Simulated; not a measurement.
# Y_In in In2O3 (R-3c), charge −1

How does the lattice of In2O3 (R-3c) respond to Y_In at charge −1, and which states lie at the filling edge? The model is a cell of 80 host atoms with 1 In taken out and 1 Y put in.

Calculated with an electronic-structure code; plane-wave PAW DFT, r2SCAN; relaxation and single points of a defect supercell at fixed charge in a uniform background.

## 1. The structure

The cell holds 80 atoms: 31 In, 1 Y and 48 O. Its edges and angles: a = 11.607 Å, b = 11.607 Å, c = 11.607 Å, α = 56.7°, β = 56.7°, γ = 56.7°. It derives from In2O3 (space group R-3c). Nearest the centre at fractional (0.429, 0.429, 0.429): Y2 at 0.00 Å, O50 at 2.13 Å, O28 at 2.13 Å, O19 at 2.13 Å, O27 at 2.26 Å, O16 at 2.26 Å, O45 at 2.26 Å, In1 at 3.12 Å. The cell carries charge −1.

Coordinates:

```xyz
80
Lattice="5.5087 3.1804 9.7090 -5.5087 3.1804 9.7090 0.0000 -6.3609 9.7090" Properties=species:S:1:pos:R:3 pbc="T T T"
In    0.0000    0.0000    9.3634
Y     0.0000    0.0000   12.4819
In    0.0000    0.0000    5.2001
In    0.0000    0.0000    2.0816
O    -1.9374   -0.1753    6.0681
O     0.8169    1.7655    6.0681
O     1.1205   -1.5902    6.0681
O     1.9374    0.1753    8.4954
O    -1.1205    1.5902    8.4954
O    -0.8169   -1.7655    8.4954
In    0.0000   -3.1804   14.2179
In    0.0000   -3.1804   17.3364
In    0.0000   -3.1804   10.0546
In    0.0000   -3.1804    6.9361
O    -1.9374   -3.3557   10.9226
O     0.8169   -1.4149   10.9226
O     1.1205   -4.7707   10.9226
O     1.9374   -3.0052   13.3499
O    -1.1205   -1.5902   13.3499
O    -0.8169   -4.9460   13.3499
In   -2.7543    1.5902   14.2179
In   -2.7543    1.5902   17.3364
In   -2.7543    1.5902   10.0546
In   -2.7543    1.5902    6.9361
O    -4.6918    1.4149   10.9226
O    -1.9374    3.3557   10.9226
O    -1.6338    0.0000   10.9226
O    -0.8169    1.7655   13.3499
O    -3.8749    3.1804   13.3499
O    -3.5713   -0.1753   13.3499
In   -2.7543   -1.5902   19.0724
In   -2.7543   -1.5902   22.1909
In   -2.7543   -1.5902   14.9091
In   -2.7543   -1.5902   11.7906
O    -4.6918   -1.7655   15.7771
O    -1.9374    0.1753   15.7771
O    -1.6338   -3.1804   15.7771
O    -0.8169   -1.4149   18.2044
O    -3.8749    0.0000   18.2044
O    -3.5713   -3.3557   18.2044
In    2.7543    1.5902   14.2179
In    2.7543    1.5902   17.3364
In    2.7543    1.5902   10.0546
In    2.7543    1.5902    6.9361
O     0.8169    1.4149   10.9226
O     3.5713    3.3557   10.9226
O     3.8749    0.0000   10.9226
O     4.6918    1.7655   13.3499
O     1.6338    3.1804   13.3499
O     1.9374   -0.1753   13.3499
In    2.7543   -1.5902   19.0724
In    2.7543   -1.5902   22.1909
In    2.7543   -1.5902   14.9091
In    2.7543   -1.5902   11.7906
O     0.8169   -1.7655   15.7771
O     3.5713    0.1753   15.7771
O     3.8749   -3.1804   15.7771
O     4.6918   -1.4149   18.2044
O     1.6338    0.0000   18.2044
O     1.9374   -3.3557   18.2044
In    0.0000    3.1804   19.0724
In    0.0000    3.1804   22.1909
In    0.0000    3.1804   14.9091
In    0.0000    3.1804   11.7906
O    -1.9374    3.0052   15.7771
O     0.8169    4.9460   15.7771
O     1.1205    1.5902   15.7771
O     1.9374    3.3557   18.2044
O    -1.1205    4.7707   18.2044
O    -0.8169    1.4149   18.2044
In    0.0000    0.0000   23.9269
In    0.0000    0.0000   27.0454
In    0.0000    0.0000   19.7636
In    0.0000    0.0000   16.6451
O    -1.9374   -0.1753   20.6316
O     0.8169    1.7655   20.6316
O     1.1205   -1.5902   20.6316
O     1.9374    0.1753   23.0589
O    -1.1205    1.5902   23.0589
O    -0.8169   -1.7655   23.0589
```

Known beforehand: the electronic dielectric constant, (5.22, 5.22, 4.98), and the static one, (12.14, 12.14, 15.15), computed on the host (DFPT, PBEsol, on the r2SCAN cell), and a cell off the functional's own equilibrium shifts the ionic part.

The cell's shortest repeat is 11.0 Å.

Spin is on, and the cell's moment is fixed at 1 μB.

## 2. Relaxation, r2SCAN

Each atom starts 0.05 Å or so off its site in a random direction: a symmetric start keeps its symmetry, and would miss off-centre moves and Jahn–Teller distortions. Forces are taken at one point at (¼, ¼, ¼). The cell holds 1 electron more than the neutral one, with a uniform background that keeps it neutral on the whole. The electron count is odd, so at least one spin is unpaired; this run locks the moment at 1 μB.

qm1_M1.relax/input.yaml

```yaml
crystal:
  lattice:
    - [2.75434774, 1.59022343, 4.85449674]
    - [-2.75434774, 1.59022343, 4.85449674]
    - [0.0, -3.1804468, 4.85449676]
  atoms:
    - { symbol: In, position: [0.64293421, 0.64293421, 0.64293421] }
    - { symbol: In, position: [0.85706579, 0.85706579, 0.85706579] }
    - { symbol: In, position: [0.35706579, 0.35706579, 0.35706579] }
    - { symbol: In, position: [0.14293421, 0.14293421, 0.14293421] }
    - { symbol: O, position: [0.04658888, 0.75, 0.45341112] }
    - { symbol: O, position: [0.75, 0.45341112, 0.04658888] }
    - { symbol: O, position: [0.45341112, 0.04658888, 0.75] }
    - { symbol: O, position: [0.95341112, 0.25, 0.54658888] }
    - { symbol: O, position: [0.54658888, 0.95341112, 0.25] }
    - { symbol: O, position: [0.25, 0.54658888, 0.95341112] }
  supercell: [2, 2, 2]
  defects: [{ substitution: { at: 1, symbol: "Y" } }]
total_charge: -1
basis:
  ecutwfc: 500
  xc_grid: 2
hamiltonian:
  xc: r2scan
  pseudopotentials: { kind: paw, paw: { folder: soft_1 } }
kpoints:
  mp_grid: { grid: [1, 1, 1], shift: [0.25, 0.25, 0.25] }
magnetization:
  spin_polarized: true
  initial_magnetization: 1
  spin_locking: { lock_magnetization: hard }
scf:
  occupations: { method: fixed }
  max_iter: 60
output:
  forces: true
  charged_corrections:
    epsilon: [5.22, 5.22, 4.98]
    static_epsilon: [12.14, 12.14, 15.15]
relax:
  f_tol: 0.02
  max_steps: 80
  random_displacement: { amplitude: 0.05, seed: 3822 }
checkpoint:
  write: "../qm1_M1.relax.run"
  compress: false
  write_wavefunctions: true
  write_every: 100000
```

On the command line:

```console
> dft run input.yaml --threads 4 --pin off --max-ram 15073MiB --backend cpu --events-out ev --progress --plain --runs-dir out
```

Numbers of over 12 decimals in the logs are rounded to 6 here.

The program printed:

```text
[... repeated set-up lines and file paths are left out, and long positions are rounded to six places ...]
Warning: This run holds its total moment fixed (magnetization.spin_locking.lock_magnetization: hard) and mixes its density by anderson or broyden (scf.mixing.algorithm, typed or taken by auto). [...]
Engine: dft, aarch64-unknown-linux-gnu
Pseudopotentials: kind: paw
Pseudopotential: In, paw, valence charge 13, recommended cutoff 500 eV (meta_gga), soft_1/In.paw
Pseudopotential: Y, paw, valence charge 11, recommended cutoff 500 eV (meta_gga), soft_1/Y.paw
Pseudopotential: O, paw, valence charge 6, recommended cutoff 500 eV (meta_gga), soft_1/O.paw
Functional definition: r2SCAN
  parameter k0 = 0.174
  parameter k1 = 0.065
  parameter a1 = 4.9479
  exchange = r2scan_x(k0 = k0, k1 = k1, a1 = a1)
  correlation = r2scan_c
Crystal: 80 atoms, lattice volume = 1020.616 Å³
Basis set: ecut = 500 eV, 25859 PW (Γ), exchange–correlation on 180×180×180 points (8 copies of the dense FFT grid, shifted against one another)
Bands: 432, of which v1, the nominal top of the filled ones, is band 352 counted from 1 (351 counted from 0)
Symmetry: 1 space group operations
k-points: 1
Non-local potential: In, projectors of the file, l = 0: 2, l = 1: 2, l = 2: 2, l = 3: 1
Non-local potential: Y, projectors of the file, l = 0: 3, l = 1: 2, l = 2: 2, l = 3: 1
Non-local potential: O, projectors of the file, l = 0: 2, l = 1: 2, l = 2: 1
PAW form: soft (Blöchl's): semilocal exchange-correlation on the pseudo side does not see the compensation charge
PAW frozen core: In, regenerated for the run's functional (the file was generated under x = pbe(κ = 0.804, μ = 0.219515), c = pbe(β = 0.066725))
PAW frozen core: Y, regenerated for the run's functional (the file was generated under x = pbe(κ = 0.804, μ = 0.219515), c = pbe(β = 0.066725))
PAW frozen core: O, regenerated for the run's functional (the file was generated under x = pbe(κ = 0.804, μ = 0.219515), c = pbe(β = 0.066725))
PAW one-centre angular grid: In, 590 points (default); XC on 160 Gauss nodes
PAW one-centre angular grid: Y, 590 points (default); XC on 160 Gauss nodes
PAW one-centre angular grid: O, 302 points (default); XC on 160 Gauss nodes
Initial density: superposition of atomic densities (chi_scale 0.1, normalization cell, long waves kept (reshape's long-wave potential 0.09 eV rms))
Starting moments: Σ|m| = 1 μB on 80 of 80 sites
Initial wavefunctions: pseudopotential atomic-orbital guess
Functional: x = r2scan, c = r2scan; τ floored in thin density (d = 2e-4 eV/Å³)
SCF iter   1: F=—  HF=-205137.899203 eV  |F-HF|=—  |Δ(HF+E_count)|=         —  Δρ=3.61e-2 (↑3.49e-2 ↓3.61e-2)  dr2=4.02e1  dr2_τ=9.74e-1  dr2_m=4.11e-3  M=1.000 μB ∫|m|=1.017 μB  β_m=1.20  ethr=3.10e-3  ⟨swp⟩=5.0  Hψ=2502  notcnv=0  defer=150
preconditioner: auto → Resta (q_TF=auto, 2.564 Å⁻¹)  ε∞=4.0  [insulator: Δε(μ)=1.786 eV  Ē_g=17.703 eV  n_scr=294 (ndim 8)  ℏωp=30.8 eV  f_vac=0.000  ε∞_Penn≈4.0]
spin=Collinear: Resta preconditioning applied to the charge; magnetization (m = ρ↑ − ρ↓) channel mixes plain (no charge-response kernel on spin).
SCF iter   2: F=—  HF=-205135.461908 eV  |F-HF|=—  |Δ(HF+E_count)|=    2.44e0  Δρ=2.51e-2 (↑2.51e-2 ↓2.51e-2)  dr2=1.94e1  dr2_τ=1.15e-1  dr2_m=4.63e-5  M=1.000 μB ∫|m|=1.068 μB  β_m=1.20  ethr=3.10e-3  ⟨swp⟩=2.0  Hψ=957  notcnv=0  defer=144  κ⁻¹=1.0e0(r=1)
SCF iter   3: F=—  HF=-205133.589725 eV  |F-HF|=—  |Δ(HF+E_count)|=    1.87e0  Δρ=9.18e-3 (↑9.09e-3 ↓9.18e-3)  dr2=2.20e0  dr2_τ=2.98e-2  dr2_m=1.42e-4  M=1.000 μB ∫|m|=1.093 μB  β_m=1.20  ethr=2.76e-3  ⟨swp⟩=3.5  Hψ=1440  notcnv=0  defer=151  κ⁻¹=8.1e-2(r=2)
SCF iter   4: F=—  HF=-205133.391130 eV  |F-HF|=—  |Δ(HF+E_count)|=   1.99e-1  Δρ=4.30e-3 (↑4.30e-3 ↓4.27e-3)  dr2=3.98e-1  dr2_τ=9.19e-3  dr2_m=3.35e-5  M=1.000 μB ∫|m|=1.090 μB  β_m=1.20  ethr=3.13e-4  ⟨swp⟩=3.0  Hψ=1648  notcnv=0  defer=156  κ⁻¹=8.6e-3(r=3)
SCF iter   5: F=—  HF=-205133.478530 eV  |F-HF|=—  |Δ(HF+E_count)|=   8.74e-2  Δρ=1.32e-3 (↑1.32e-3 ↓1.28e-3)  dr2=6.03e-2  dr2_τ=6.71e-4  dr2_m=3.95e-5  M=1.000 μB ∫|m|=1.083 μB  β_m=1.20  ethr=5.65e-5  ⟨swp⟩=2.0  Hψ=1330  notcnv=0  defer=156  κ⁻¹=4.2e-4(r=4)
SCF iter   6: F=—  HF=-205133.502037 eV  |F-HF|=—  |Δ(HF+E_count)|=   2.35e-2  Δρ=6.62e-4 (↑5.78e-4 ↓6.62e-4)  dr2=1.05e-2  dr2_τ=1.45e-4  dr2_m=7.01e-5  M=1.000 μB ∫|m|=1.090 μB  β_m=1.20  ethr=8.57e-6  ⟨swp⟩=2.0  Hψ=1341  notcnv=0  defer=157  κ⁻¹=1.5e-4(r=5)
SCF iter   7: F=—  HF=-205133.502894 eV  |F-HF|=—  |Δ(HF+E_count)|=   8.57e-4  Δρ=3.02e-4 (↑3.02e-4 ↓3.00e-4)  dr2=2.79e-3  dr2_τ=4.34e-5  dr2_m=1.01e-5  M=1.000 μB ∫|m|=1.086 μB  β_m=1.20  ethr=1.49e-6  ⟨swp⟩=2.0  Hψ=1425  notcnv=0  defer=157  κ⁻¹=7.1e-5(r=6)
SCF iter   8: F=—  HF=-205133.504061 eV  |F-HF|=—  |Δ(HF+E_count)|=   1.17e-3  Δρ=1.06e-4 (↑1.06e-4 ↓9.72e-5)  dr2=3.73e-4  dr2_τ=5.17e-6  dr2_m=2.93e-6  M=1.000 μB ∫|m|=1.086 μB  β_m=1.20  ethr=3.97e-7  ⟨swp⟩=2.0  Hψ=1567  notcnv=0  defer=152  κ⁻¹=1.0e-5(r=7)
SCF iter   9: F=—  HF=-205133.504250 eV  |F-HF|=—  |Δ(HF+E_count)|=   1.89e-4  Δρ=5.26e-5 (↑5.12e-5 ↓5.26e-5)  dr2=9.52e-5  dr2_τ=1.40e-6  dr2_m=2.76e-7  M=1.000 μB ∫|m|=1.086 μB  β_m=1.20  ethr=5.30e-8  ⟨swp⟩=2.0  Hψ=1338  notcnv=0  defer=157  κ⁻¹=2.9e-6(r=8)
SCF iter  10: F=—  HF=-205133.504317 eV  |F-HF|=—  |Δ(HF+E_count)|=   6.76e-5  Δρ=2.15e-5 (↑2.15e-5 ↓2.13e-5)  dr2=1.54e-5  dr2_τ=2.76e-7  dr2_m=6.68e-8  M=1.000 μB ∫|m|=1.086 μB  β_m=1.20  ethr=1.35e-8  ⟨swp⟩=2.0  Hψ=1423  notcnv=0  defer=157  κ⁻¹=6.4e-7(r=8)
SCF iter  11: F=-205133.504306 eV  HF=-205133.504308 eV  |F-HF|=1.52e-6  |Δ(HF+E_count)|=   9.48e-6  Δρ=1.22e-5 (↑1.21e-5 ↓1.22e-5)  dr2=3.81e-6  dr2_τ=8.54e-8  dr2_m=1.73e-8  M=1.000 μB ∫|m|=1.086 μB  ethr=1.42e-9  ⟨swp⟩=3.0  Hψ=2276  notcnv=0
SCF 1 converged in 11 iterations: F = -205133.504306 eV  dr2 = 3.81e-6
  greatest PAW one-centre occupation: 0.997 electrons in one spin orbital (limit 2), on the Y atom at site 1 (counted from 0), in its partial waves of l = 0
relax step   1: F+E_penalty+E_count = -205133.50430615 eV  Δ(F+E_penalty+E_count) = +0.000e0 eV  max|allowed force component| = 1.343e0 eV/Å  Δτ_max = 0.0000 Å  (11 SCF iters, dr2 threshold 1.00e-5 eV, accepted)
[... the SCF cycles and remarks between the steps are left out from here to the last step ...]
relax step   2: F+E_penalty+E_count = -205134.58855966 eV  Δ(F+E_penalty+E_count) = -1.084e0 eV  max|allowed force component| = 4.937e-1 eV/Å  Δτ_max = 0.0866 Å  (9 SCF iters, dr2 threshold 1.00e-4 eV, accepted)
relax step   3: F+E_penalty+E_count = -205134.85286721 eV  Δ(F+E_penalty+E_count) = -2.643e-1 eV  max|allowed force component| = 1.181e-1 eV/Å  Δτ_max = 0.0486 Å  (8 SCF iters, dr2 threshold 1.52e-5 eV, accepted)
relax step   4: F+E_penalty+E_count = -205134.85431998 eV  Δ(F+E_penalty+E_count) = -1.453e-3 eV  max|allowed force component| = 4.916e-3 eV/Å  Δτ_max = 0.0084 Å  (6 SCF iters, dr2 threshold 8.72e-7 eV, accepted)
iter 1 solved again at ethr=6.60e-11 eV; its pass at ethr=3.10e-3 eV (dr2=4.64e-7 eV) is discarded
SCF iter   1: F=—  HF=-205134.854320 eV  |F-HF|=—  |Δ(HF+E_count)|=         —  Δρ=3.48e-6 (↑3.48e-6 ↓3.44e-6)  dr2=4.62e-7  dr2_τ=6.87e-9  dr2_m=4.39e-9  M=1.000 μB ∫|m|=1.085 μB  β_m=1.20  ethr=6.60e-11  ⟨swp⟩=1.0  Hψ=2174  notcnv=0  defer=144
SCF iter   2: F=—  HF=-205134.854320 eV  |F-HF|=—  |Δ(HF+E_count)|=   8.87e-8  Δρ=2.45e-6 (↑2.44e-6 ↓2.45e-6)  dr2=2.49e-7  dr2_τ=2.87e-9  dr2_m=2.90e-10  M=1.000 μB ∫|m|=1.085 μB  β_m=1.20  ethr=6.58e-11  ⟨swp⟩=2.0  Hψ=950  notcnv=0  defer=144  κ⁻¹=1.0e0(r=1)
SCF iter   3: F=—  HF=-205134.854320 eV  |F-HF|=—  |Δ(HF+E_count)|=   1.86e-7  Δρ=1.40e-6 (↑1.40e-6 ↓1.37e-6)  dr2=7.50e-8  dr2_τ=8.31e-10  dr2_m=1.00e-9  M=1.000 μB ∫|m|=1.085 μB  β_m=1.20  ethr=1.42e-11  ⟨swp⟩=1.5  Hψ=2289  notcnv=0  κ⁻¹=1.2e-1(r=2)
SCF iter   4: F=—  HF=-205134.854320 eV  |F-HF|=—  |Δ(HF+E_count)|=   4.76e-8  Δρ=6.97e-7 (↑6.66e-7 ↓6.97e-7)  dr2=1.50e-8  dr2_τ=1.28e-10  dr2_m=8.27e-10  M=1.000 μB ∫|m|=1.085 μB  β_m=1.20  ethr=1.07e-11  ⟨swp⟩=3.0  Hψ=2252  notcnv=0  κ⁻¹=8.4e-2(r=3)
SCF iter   5: F=-205134.854320 eV  HF=-205134.854320 eV  |F-HF|=9.60e-10  |Δ(HF+E_count)|=   1.61e-8  Δρ=2.95e-7 (↑2.95e-7 ↓2.94e-7)  dr2=2.82e-9  dr2_τ=2.79e-11  dr2_m=2.18e-11  M=1.000 μB ∫|m|=1.085 μB  ethr=2.14e-12  ⟨swp⟩=3.0  Hψ=1600  notcnv=0
SCF 5 converged in 5 iterations: F = -205134.854320 eV  dr2 = 2.82e-9
relax step   5: F+E_penalty+E_count = -205134.85432013 eV  Δ(F+E_penalty+E_count) = -1.533e-7 eV  max|allowed force component| = 4.892e-3 eV/Å  Δτ_max = 0.0000 Å  (5 SCF iters, accepted)
NSCF: frozen V_eff on 1 k-points
the band table was solved once a step of the walk had ended and its energy, with any forces and stress, was formed, with the checks that follow a solve (3385 applications of the Hamiltonian). They found nothing against the state; [...]
iter 1 solved again at ethr=1.00e-12 eV; its pass at ethr=3.10e-3 eV (dr2=2.90e-9 eV) is discarded
SCF iter   1: F=—  HF=-205134.854320 eV  |F-HF|=—  |Δ(HF+E_count)|=         —  Δρ=2.95e-7 (↑2.95e-7 ↓2.95e-7)  dr2=2.84e-9  dr2_τ=2.77e-11  dr2_m=2.10e-11  M=1.000 μB ∫|m|=1.085 μB  β_m=1.20  ethr=1.00e-12  ⟨swp⟩=2.0  Hψ=3095  notcnv=0
SCF iter   2: F=-205134.854320 eV  HF=-205134.854320 eV  |F-HF|=9.90e-10  |Δ(HF+E_count)|=  4.95e-10  Δρ=2.02e-7 (↑2.01e-7 ↓2.02e-7)  dr2=1.42e-9  dr2_τ=1.26e-11  dr2_m=1.84e-12  M=1.000 μB ∫|m|=1.085 μB  ethr=1.00e-12  ⟨swp⟩=2.0  Hψ=1563  notcnv=0
SCF 6 converged in 2 iterations: F = -205134.854320 eV  dr2 = 1.42e-9
NSCF: frozen V_eff on 1 k-points
the band table was solved once a step of the walk had ended and its energy, with any forces and stress, was formed, with the checks that follow a solve (2390 applications of the Hamiltonian). They found nothing against the state; [...]
SCF converged after 2 iterations
Stability not checked: this state was not tested for a lower state beside it, because the mixer in use, unlike msr1, does not test its closes by its own steps (another_mixer; see scf.mixing.algorithm and scf.lower_state_search)
Magnetization: 1.0000 μB (352.0000 up, 351.0000 down)
Absolute magnetization: 1.0545 μB (∫|ρ↑−ρ↓|, with the PAW one-centre terms)
Spin contamination: 0.0001 ħ² per cell (⟨S²⟩ above its minimum at these occupations)
Per-site moments (μB) at R_I (Å): [(0.0043951, 0.876690), (0.000765756, 0.902430), (0.00442415, 0.877679), [... 77 left out ...]
Free energy (F): -205134.854320 eV
Harris-Foulkes:  -205134.854320 eV  (|F-HF|=9.90e-10)
Internal energy: -205134.854320 eV  (E = F + TS)
E sigma→0 (E₀):  -205134.854320 eV
Fermi energy:    10.839513 (↑ 10.839513, ↓ 8.496802) eV
--- Per-component energies (eV) ---
  E_band       = -264.392211
  E_kinetic    = 15331.366082
  E_local      = -44797.341482  (includes V_loc(G=0)·N_el)
  E_nonlocal   = 12758.731221
  E_hartree    = 17628.057283
  E_xc         = -7627.262450
  E_vxc        = -8014.484227  (∫ρ·V_xc dr)
  E_paw        = -142205.751004  (= ΣΔE_a)
  E_vpaw       = -11312.815572  (= ΣTr[D̂ρ^β])
  E_aug_tail   = 0.009612  (compensation charges beyond the density's cutoff)
  E_vtau       = 514.028079  (kinetic-family band-sum trace: ∫τ·v_τ [+ j·A + Jᵃ·Aᵃ] dr)
  E_ewald      = -56250.908493
  E_core_change = 28.244910  (= ΣΔE_core)
  E_smearing   = -0.000000  (= −TS)
  E_closure    = -0.000000  (closes the sum)
  E_deformation_potential = -17.795345  (in the stress; not in F)
  Σ components = -205134.854320   (vs F -205134.854320, Δ=0.00e0)
--- Forces (eV/Å), atoms counted from 1 ---
  atom   1  In    -0.00057479     0.00068476     0.00466206
  atom   2  Y      0.00029731    -0.00040894    -0.00229396
  [... 13 atoms left out ...]
  atom  16  O     -0.00178786     0.00236467     0.00100437
  [... 2 atoms left out ...]
  atom  19  O     -0.00204153    -0.00421854    -0.00052665
  [... 7 atoms left out ...]
  atom  27  O      0.00273100     0.00008614    -0.00020908
  atom  28  O     -0.00313310     0.00245710     0.00155158
  [... 5 atoms left out ...]
  atom  34  In    -0.00132682     0.00014546    -0.00350541
  [... 10 atoms left out ...]
  atom  45  O     -0.00082242    -0.00189349     0.00070137
  [... 4 atoms left out ...]
  atom  50  O      0.00489296     0.00253319    -0.00012440
  [... 13 atoms left out ...]
  atom  64  In     0.00212571     0.00193308    -0.00421837
  [... 16 atoms left out ...]
  max |Σ_I F_I| component: 1.40e-3 eV/Å
--- Charged-cell corrections in eV (Makov–Payne, q = -1.000 e, ε = [12.140, 12.140, 15.150]) ---
  F (periodic)     = -205134.854320  (uncorrected; the corrections below are reported, never added to it)
  E_corr1          = +0.158000  (monopole, q²α_M/2ε̄L, of the cell on which ε is isotropic)
  F Makov-Payne    = -205134.696321  (F + E_corr1; no measured alignment; for a localised charge, not one spread in a band: unchecked)
  no potential alignment in this run, which stands beside a crystal: run the host's input off dft write-host-input, and read the two finished runs by dft place-levels (neither reads a slab, a wire or a sheet, whose cell leaves a vacuum)
--- Band table (eV) ---
  k-point 0 ↑: bands = ["-32.0939", "-12.0862", "-12.0862", "-11.9817", [... 424 left out ...] "19.5978", "19.6437", "19.7813", "19.8503"]
  k-point 0 ↓: bands = ["-32.0923", "-12.0830", "-12.0829", "-11.9782", [... 424 left out ...] "19.6313", "19.6738", "19.8087", "19.8807"]
--- Relaxed structure (5 steps of the walk, 5 accepted, 0 SCFs on fresh bases) ---
  F+E_penalty+E_count = -205134.85432013 eV   max|allowed force component| = 4.892e-3 eV/Å
  atoms:
    - { symbol: In, position: [0.320788, 0.320958, 0.320755] }
    - { symbol: Y, position: [0.430060, 0.430260, 0.430030] }
    [... 13 atoms left out ...]
    - { symbol: O, position: [0.376181, 0.222731, 0.522884] }
    [... 2 atoms left out ...]
    - { symbol: O, position: [0.266859, 0.477136, 0.632468] }
    [... 7 atoms left out ...]
    - { symbol: O, position: [0.222550, 0.523123, 0.376157] }
    - { symbol: O, position: [0.476936, 0.632694, 0.266771] }
    [... 5 atoms left out ...]
    - { symbol: In, position: [0.068088, 0.571981, 0.572947] }
    [... 10 atoms left out ...]
    - { symbol: O, position: [0.522930, 0.376355, 0.222516] }
    [... 4 atoms left out ...]
    - { symbol: O, position: [0.632487, 0.267037, 0.476939] }
    [... 13 atoms left out ...]
    - { symbol: In, position: [0.571786, 0.573156, 0.068057] }
    [... 16 atoms left out ...]
```

It took 10 min on 4 threads of Arm Neoverse V1, shared host; peak memory 6.7 GiB.

The steps of the relaxation:

| step | energy less that of the first step (eV) | largest force component (eV/Å) |
| --- | --- | --- |
| 1 | 0.0000 | 1.3431 |
| 2 | -1.0843 | 0.4937 |
| 3 | -1.3486 | 0.1181 |
| 4 | -1.3500 | 0.0049 |
| 5 | -1.3500 | 0.0049 |

The atoms that moved most (Å, from the sites as typed, ahead of the random displacement, the mean shift of all atoms taken out):

| atom | dx | dy | dz | length |
| --- | --- | --- | --- | --- |
| O28 | -0.040 | 0.066 | 0.017 | 0.079 |
| O19 | -0.037 | -0.067 | 0.018 | 0.079 |
| O50 | 0.077 | 0.002 | 0.018 | 0.079 |
| Y2 | 0.000 | 0.000 | 0.050 | 0.050 |
| O16 | 0.029 | -0.007 | -0.027 | 0.041 |
| O45 | -0.008 | 0.029 | -0.027 | 0.041 |
| O27 | -0.021 | -0.022 | -0.027 | 0.041 |
| In34 | -0.020 | -0.019 | -0.010 | 0.030 |

The largest force component ends at 0.0049 eV/Å, within the tolerance of 0.02 eV/Å. The energy fell by 1.35 eV, counted from the randomly displaced start.

Neighbours of Y2 at the end:

| atom | distance (Å) |
| --- | --- |
| O19 | 2.188 |
| O28 | 2.188 |
| O50 | 2.188 |
| O27 | 2.327 |
| O45 | 2.327 |
| O16 | 2.327 |
| In1 | 3.183 |
| In54 | 3.294 |
| In64 | 3.294 |
| In34 | 3.294 |

(Part 1 of 2 ends here.)

[Logs are printed without paths, hosts, clocks, repeated set-up lines and the standing remarks that a program may print on its own settings, such as how far it seeks lower states.]

[Hosts, paths, dates, database ids (printed as entryN), source tags and the programs' standing remarks are cut or masked in the printed files.]

[A defect's name tells the site on which it was built; relaxed atoms can leave that site.]

[For some hosts the program warned that the k-mesh of the response run may be too coarse for force constants and the static dielectric constant; such warnings are not shown here.]
